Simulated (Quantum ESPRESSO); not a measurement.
# FeAgO2: magnetism against uniaxial strain

How does uniaxial strain change the magnetic state of FeAgO2?

Calculated with Quantum ESPRESSO 7.5; LDA with U = 4.5 eV on Fe d (ortho-atomic projectors); plane waves with GBRV 1.5 LDA potentials, no spin-orbit coupling.

The database entry behind the starting cell has ideal inner coordinates that were not refined, so it need not match the best structure at ambient conditions.

### Step 1. The structure

The structure is hexagonal, space group P6_3/mmc (No. 194). The conventional cell has a = 3.039 Å, b = 3.039 Å, c = 12.395 Å, α = 90.00°, β = 90.00°, γ = 120.00°. Nearest to Fe lie 6 O at 2.04 Å. Nearest to Ag lie 2 O at 2.07 Å. Nearest to O lie 3 Fe at 2.04 Å and 1 Ag at 2.07 Å. Farther neighbours and most contacts between anions are not listed.

The cell comes from the Crystallography Open Database.

### Step 2. Factor along z 0.94, ferro ++

Lengths along Cartesian z scale by the factor. Atoms keep their fractional places. Seeded atoms are those given a starting moment.

Input file pw.in:

```
&CONTROL
  calculation = 'scf'
  prefix = 'pwscf'
  outdir = './tmp'
  pseudo_dir = './pseudo'
  disk_io = 'nowf'
  tprnfor = .true.
  tstress = .true.
/
&SYSTEM
  ibrav = 0
  celldm(1) = 8
  nat = 8
  ntyp = 3
  ecutwfc = 40
  ecutrho = 280
  nbnd = 64
  occupations = 'smearing'
  smearing = 'fd'
  degauss = 0.00367493
  nspin = 2
  starting_magnetization(1) = 0.25
  starting_magnetization(2) = 0
  starting_magnetization(3) = 0
/
&ELECTRONS
  conv_thr = 1.6d-08
  electron_maxstep = 150
  mixing_beta = 0.3
/
ATOMIC_SPECIES
Fe     55.8450 fe_lda_v1.5.uspp.F.UPF
Ag    107.8682 ag_lda_v1.4.uspp.F.UPF
O      15.9990 o_lda_v1.2.uspp.F.UPF
CELL_PARAMETERS alat
   0.7178597115922    0.0000000000000    0.0000000000000
  -0.3589298557961    0.6216847465920    0.0000000000000
   0.0000000000000    0.0000000000000    2.7522207494815
ATOMIC_POSITIONS crystal
Fe      0.0000000000    0.0000000000    0.0000000000
Fe      0.0000000000    0.0000000000    0.5000000000
Ag      0.3333333333    0.6666666667    0.2500000000
Ag      0.6666666667    0.3333333333    0.7500000000
O       0.3333333333    0.6666666667    0.0833000000
O       0.6666666667    0.3333333333    0.5833000000
O       0.3333333333    0.6666666667    0.4167000000
O       0.6666666667    0.3333333333    0.9167000000
K_POINTS automatic
8 8 2 0 0 0
HUBBARD {ortho-atomic}
U Fe-3d 4.5000
```

Started as:

```sh
$ OMP_NUM_THREADS=1 mpirun -n 4 pw.x -nk 4 -in pw.in > pw.out
```

Log:

```text
Program PWSCF v.7.5 starts

     Message from routine setup:
     using ibrav=0 with symmetry is DISCOURAGED, use correct ibrav instead

     K-points division:     npool     =       4
     Subspace diagonalization in iterative solution of the eigenvalue problem:

     bravais-lattice index     =            0
     lattice parameter (alat)  =       8.0000  a.u.
     unit-cell volume          =     628.8731 (a.u.)^3
     number of atoms/cell      =            8
     number of atomic types    =            3
     number of electrons       =        94.00
     number of Kohn-Sham states=           64
     kinetic-energy cutoff     =      40.0000  Ry
     charge density cutoff     =     280.0000  Ry
     scf convergence threshold =      1.6E-08
     mixing beta               =       0.3000
     number of iterations used =            8  plain     mixing
     Exchange-correlation= SLA  PZ   NOGX NOGC
                           (   1   1   0   0   0   0   0)
     Hubbard projectors: ortho-atomic
     Hubbard parameters of DFT+U (Dudarev formulation) in eV:
     U(Fe-3d) =  4.5000

     Internal variables: lda_plus_u =T, lda_plus_u_kind = 0

     Internal variables: orbital_resolved =F, hub_pot_fix =F, apply_U = F

     celldm(1)=   8.000000  celldm(2)=   0.000000  celldm(3)=   0.000000
     celldm(4)=   0.000000  celldm(5)=   0.000000  celldm(6)=   0.000000

     crystal axes: (cart. coord. in units of alat)
               a(1) = (   0.717860   0.000000   0.000000 )
               a(2) = (  -0.358930   0.621685   0.000000 )
               a(3) = (   0.000000   0.000000   2.752221 )

     reciprocal axes: (cart. coord. in units 2 pi/alat)
               b(1) = (  1.393030  0.804266 -0.000000 )
               b(2) = (  0.000000  1.608532  0.000000 )
               b(3) = (  0.000000 -0.000000  0.363343 )

     PseudoPot. # 1 for Fe read from file:
     fe_lda_v1.5.uspp.F.UPF
     Pseudo is Ultrasoft + core correction, Zval = 16.0

     PseudoPot. # 2 for Ag read from file:
     ag_lda_v1.4.uspp.F.UPF
     Pseudo is Ultrasoft + core correction, Zval = 19.0

     PseudoPot. # 3 for O  read from file:
     o_lda_v1.2.uspp.F.UPF
     Pseudo is Ultrasoft + core correction, Zval =  6.0

     atomic species   valence    mass     pseudopotential
     Fe               16.00    55.84500     Fe( 1.00)
     Ag               19.00   107.86820     Ag( 1.00)
     O                 6.00    15.99900     O ( 1.00)

     Starting magnetic structure
     atomic species   magnetization
     Fe              0.250
     Ag              0.000
     O               0.000

     24 Sym. Ops., with inversion, found (12 have fractional translation)

   Cartesian axes

     site n.     atom                  positions (alat units)
         1        Fe     tau(   1) = (   0.0000000   0.0000000   0.0000000  )
         2        Fe     tau(   2) = (   0.0000000   0.0000000   1.3761104  )
         3        Ag     tau(   3) = (  -0.0000000   0.4144565   0.6880552  )
         4        Ag     tau(   4) = (   0.3589299   0.2072282   2.0641656  )
         5        O      tau(   5) = (  -0.0000000   0.4144565   0.2292600  )
         6        O      tau(   6) = (   0.3589299   0.2072282   1.6053704  )
         7        O      tau(   7) = (  -0.0000000   0.4144565   1.1468504  )
         8        O      tau(   8) = (   0.3589299   0.2072282   2.5229608  )

     number of k points=    20  Fermi-Dirac smearing, width (Ry)=  0.0037
                       cart. coord. in units 2pi/alat
        k(    1) = (   0.0000000   0.0000000   0.0000000), wk =   0.0078125
        k(    2) = (   0.0000000   0.0000000  -0.1816715), wk =   0.0078125
        k(    3) = (   0.0000000   0.2010665   0.0000000), wk =   0.0468750
        k(    4) = (   0.0000000   0.2010665  -0.1816715), wk =   0.0468750
        k(    5) = (   0.0000000   0.4021331   0.0000000), wk =   0.0468750
        [... 15 further k-points ...]

     Dense  grid:    49857 G-vectors     FFT dimensions: (  32,  32, 120)

     Smooth grid:    21515 G-vectors     FFT dimensions: (  24,  24,  90)

     Check: negative core charge=   -0.000027
     Generating pointlists ...
     new r_m :   0.1954 (alat units)  1.5630 (a.u.) for type    1
     new r_m :   0.1893 (alat units)  1.5140 (a.u.) for type    2
     new r_m :   0.1893 (alat units)  1.5140 (a.u.) for type    3

     Initial potential from superposition of free atoms

     starting charge      90.9999, renormalised to      94.0000

     STARTING HUBBARD OCCUPATIONS:

     =================== HUBBARD OCCUPATIONS ===================
     ------------------------ ATOM    1 ------------------------
     Tr[ns(  1)] (up, down, total) =   5.00000  0.00000  5.00000
     Atomic magnetic moment for atom   1 =   5.00000
     [... lines left out ...]
     ------------------------ ATOM    2 ------------------------
     Tr[ns(  2)] (up, down, total) =   5.00000  0.00000  5.00000
     Atomic magnetic moment for atom   2 =   5.00000
     [... lines left out ...]
     Number of occupied Hubbard levels =   10.0000

     Atomic wfc used for Hubbard projectors are orthogonalized

     Starting wfcs are   68 randomized atomic wfcs

     Self-consistent Calculation

     iteration #  1     ecut=    40.00 Ry     beta= 0.30
     Davidson diagonalization with overlap
     ethr =  1.00E-02,  avg # of iterations =  4.3

     =================== HUBBARD OCCUPATIONS ===================
     ------------------------ ATOM    1 ------------------------
     Tr[ns(  1)] (up, down, total) =   4.95627  4.50641  9.46268
     Atomic magnetic moment for atom   1 =   0.44986
     [... lines left out ...]
     ------------------------ ATOM    2 ------------------------
     Tr[ns(  2)] (up, down, total) =   4.95627  4.50641  9.46268
     Atomic magnetic moment for atom   2 =   0.44986
     [... lines left out ...]
     Number of occupied Hubbard levels =   18.9254

     total energy              =   -1192.80695514 Ry
     estimated scf accuracy    <      67.37914505 Ry

     total magnetization       =     0.91 Bohr mag/cell
     absolute magnetization    =     1.63 Bohr mag/cell

     iteration #  2     ecut=    40.00 Ry     beta= 0.30
     Davidson diagonalization with overlap
     ethr =  1.00E-02,  avg # of iterations =  3.9

     total energy              =   -1214.58409765 Ry
     estimated scf accuracy    <     140.34576514 Ry

     total magnetization       =     0.26 Bohr mag/cell
     absolute magnetization    =     0.34 Bohr mag/cell

     [... further iterations left out ...]

     iteration # 18     ecut=    40.00 Ry     beta= 0.30
     Davidson diagonalization with overlap
     ethr =  3.56E-09,  avg # of iterations =  1.1

     total energy              =   -1220.76332456 Ry
     estimated scf accuracy    <       0.00000032 Ry

     total magnetization       =    10.00 Bohr mag/cell
     absolute magnetization    =    10.00 Bohr mag/cell

     iteration # 19     ecut=    40.00 Ry     beta= 0.30
     Davidson diagonalization with overlap
     ethr =  3.42E-10,  avg # of iterations =  1.7

     Magnetic moment per site  (integrated on atomic sphere of radius R)
     atom   1 (R=0.195)  charge= 13.0291  magn=  3.9403
     atom   2 (R=0.195)  charge= 13.0291  magn=  3.9403
     atom   3 (R=0.189)  charge= 14.7528  magn=  0.0550
     atom   4 (R=0.189)  charge= 14.7528  magn=  0.0550
     atom   5 (R=0.189)  charge=  5.3969  magn=  0.2805
     atom   6 (R=0.189)  charge=  5.3969  magn=  0.2805
     atom   7 (R=0.189)  charge=  5.3969  magn=  0.2805
     atom   8 (R=0.189)  charge=  5.3969  magn=  0.2805

     End of self-consistent calculation

     =================== HUBBARD OCCUPATIONS ===================
     ------------------------ ATOM    1 ------------------------
     Tr[ns(  1)] (up, down, total) =   4.97778  0.74315  5.72094
     Atomic magnetic moment for atom   1 =   4.23463
     [... lines left out ...]
     ------------------------ ATOM    2 ------------------------
     Tr[ns(  2)] (up, down, total) =   4.97778  0.74315  5.72094
     Atomic magnetic moment for atom   2 =   4.23463
     [... lines left out ...]
     Number of occupied Hubbard levels =   11.4419

     [... lines left out ...]
     the Fermi energy is    13.1275 ev

!    total energy              =   -1220.76332462 Ry
     estimated scf accuracy    <       0.00000001 Ry
     smearing contrib. (-TS)   =      -0.00000225 Ry
     internal energy E=F+TS    =   -1220.76332237 Ry

     The total energy is F=E-TS. E is the sum of the following terms:
     one-electron contribution =    -611.14415265 Ry
     hartree contribution      =     350.60758593 Ry
     xc contribution           =    -143.85542533 Ry
     ewald contribution        =    -816.57330092 Ry
     Hubbard energy            =       0.20197061 Ry

     total magnetization       =    10.00 Bohr mag/cell
     absolute magnetization    =    10.00 Bohr mag/cell

     convergence has been achieved in  19 iterations

     Forces acting on atoms (cartesian axes, Ry/au):

     atom    1 type  1   force =     0.00000000    0.00000000   -0.00000000
     atom    2 type  1   force =    -0.00000000    0.00000000    0.00000000
     atom    3 type  2   force =     0.00000000    0.00000000    0.00000000
     atom    4 type  2   force =    -0.00000000   -0.00000000    0.00000000
     atom    5 type  3   force =     0.00000000    0.00000000   -0.03011865
     atom    6 type  3   force =     0.00000000    0.00000000   -0.03011865
     atom    7 type  3   force =     0.00000000    0.00000000    0.03011865
     atom    8 type  3   force =     0.00000000   -0.00000000    0.03011865

     Total force =     0.060237     Total SCF correction =     0.000081

     Computing stress (Cartesian axis) and pressure

          total   stress  (Ry/bohr**3)                   (kbar)     P=       86.34
   0.00003638  -0.00000000   0.00000000            5.35       -0.00        0.00
  -0.00000000   0.00003638   0.00000000           -0.00        5.35        0.00
   0.00000000   0.00000000   0.00168794            0.00        0.00      248.30

=------------------------------------------------------------------------------=
   JOB DONE.
=------------------------------------------------------------------------------=
```

Elapsed: 67 s, on 4 MPI ranks of Arm Neoverse V2, shared host; peak memory 0.66 GiB.

Spin moment in the atom's sphere by atom:

```
atom  spin moment in the atom's sphere (μB)
 Fe1                                   3.94
 Fe2                                   3.94
 Ag3                                   0.06
 Ag4                                   0.06
  O5                                   0.28
  O6                                   0.28
  O7                                   0.28
  O8                                   0.28
```

This step gave:

```yaml
smearing_term_ts: 3.06e-5 eV
pressure: 8.634 GPa
magnetization: 10 μB
absolute_magnetization: 10.00 μB
final_state: ferromagnetic
```

### Step 3. Factor along z 0.94, antiferro +-

Changes to pw.in since step 2:

```diff
@@ -13,6 +13,6 @@
   nat = 8
-  ntyp = 3
+  ntyp = 4
   ecutwfc = 40
   ecutrho = 280
-  nbnd = 64
+  nbnd = 60
   occupations = 'smearing'
@@ -22,4 +22,5 @@
   starting_magnetization(1) = 0.25
-  starting_magnetization(2) = 0
+  starting_magnetization(2) = -0.25
   starting_magnetization(3) = 0
+  starting_magnetization(4) = 0
 /
@@ -31,3 +32,4 @@
 ATOMIC_SPECIES
-Fe     55.8450 fe_lda_v1.5.uspp.F.UPF
+Fe1    55.8450 fe_lda_v1.5.uspp.F.UPF
+Fe2    55.8450 fe_lda_v1.5.uspp.F.UPF
 Ag    107.8682 ag_lda_v1.4.uspp.F.UPF
@@ -39,4 +41,4 @@
 ATOMIC_POSITIONS crystal
-Fe      0.0000000000    0.0000000000    0.0000000000
-Fe      0.0000000000    0.0000000000    0.5000000000
+Fe1     0.0000000000    0.0000000000    0.0000000000
+Fe2     0.0000000000    0.0000000000    0.5000000000
 Ag      0.3333333333    0.6666666667    0.2500000000
@@ -50,2 +52,3 @@
 HUBBARD {ortho-atomic}
-U Fe-3d 4.5000
+U Fe1-3d 4.5000
+U Fe2-3d 4.5000
```

Log:

```text
     [... lines left out ...]
Program PWSCF v.7.5 starts
     [... lines left out ...]
     number of atoms/cell      =            8
     [... lines left out ...]
     number of electrons       =        94.00
     number of Kohn-Sham states=           60
     kinetic-energy cutoff     =      40.0000  Ry
     charge density cutoff     =     280.0000  Ry
     scf convergence threshold =      1.6E-08
     [... lines left out ...]
     12 Sym. Ops., with inversion, found
     [... lines left out ...]
     number of k points=    20  Fermi-Dirac smearing, width (Ry)=  0.0037
     [... lines left out ...]
     iteration # 23     ecut=    40.00 Ry     beta= 0.30
     [... lines left out ...]
     Magnetic moment per site  (integrated on atomic sphere of radius R)
     atom   1 (R=0.195)  charge= 13.0310  magn=  3.9336
     atom   2 (R=0.195)  charge= 13.0310  magn= -3.9336
     atom   3 (R=0.189)  charge= 14.7520  magn=  0.0000
     atom   4 (R=0.189)  charge= 14.7520  magn=  0.0000
     atom   5 (R=0.189)  charge=  5.3961  magn=  0.2702
     atom   6 (R=0.189)  charge=  5.3961  magn= -0.2703
     atom   7 (R=0.189)  charge=  5.3961  magn= -0.2703
     atom   8 (R=0.189)  charge=  5.3961  magn=  0.2702
     [... lines left out ...]
     Tr[ns(  1)] (up, down, total) =   4.97649  0.74850  5.72498
     [... lines left out ...]
     Tr[ns(  2)] (up, down, total) =   0.74851  4.97648  5.72500
     [... lines left out ...]
     the Fermi energy is    13.0902 ev
!    total energy              =   -1220.76527702 Ry
     estimated scf accuracy    <          8.8E-09 Ry
     smearing contrib. (-TS)   =      -0.00000075 Ry
     [... lines left out ...]
     total magnetization       =    -0.00 Bohr mag/cell
     absolute magnetization    =     9.78 Bohr mag/cell
     convergence has been achieved in  23 iterations
     [... lines left out ...]
     Total force =     0.057534     Total SCF correction =     0.000017
     [... lines left out ...]
          total   stress  (Ry/bohr**3)                   (kbar)     P=       84.33
     [... lines left out ...]
```

Wall time 75 s (4 MPI ranks); peak memory 0.68 GiB.

Spin moment in the atom's sphere by atom:

```
atom  spin moment in the atom's sphere (μB)
 Fe1                                   3.93
 Fe2                                  -3.93
 Ag3                                   0.00
 Ag4                                   0.00
  O5                                   0.27
  O6                                  -0.27
  O7                                  -0.27
  O8                                   0.27
```

Read from the output:

```yaml
smearing_term_ts: 1.02e-5 eV
pressure: 8.433 GPa
magnetization: 0 μB
absolute_magnetization: 9.779 μB
final_state: antiferromagnetic
```

[end of part 1 of 2]

[Logs and program files are shortened in this print: banners, set-up blocks, solver, clock and traceback lines can be left out without a mark of their own.]

[Logs are printed without paths, hosts, clocks, repeated set-up lines and the standing remarks that a program may print on its own settings, such as how far it seeks lower states.]

[Hosts, paths, dates, database ids (printed as entryN), source tags and the programs' standing remarks are cut or masked in the printed files.]

[Where a cell is said to come from a database of computed structures, the database is the Materials Project.]
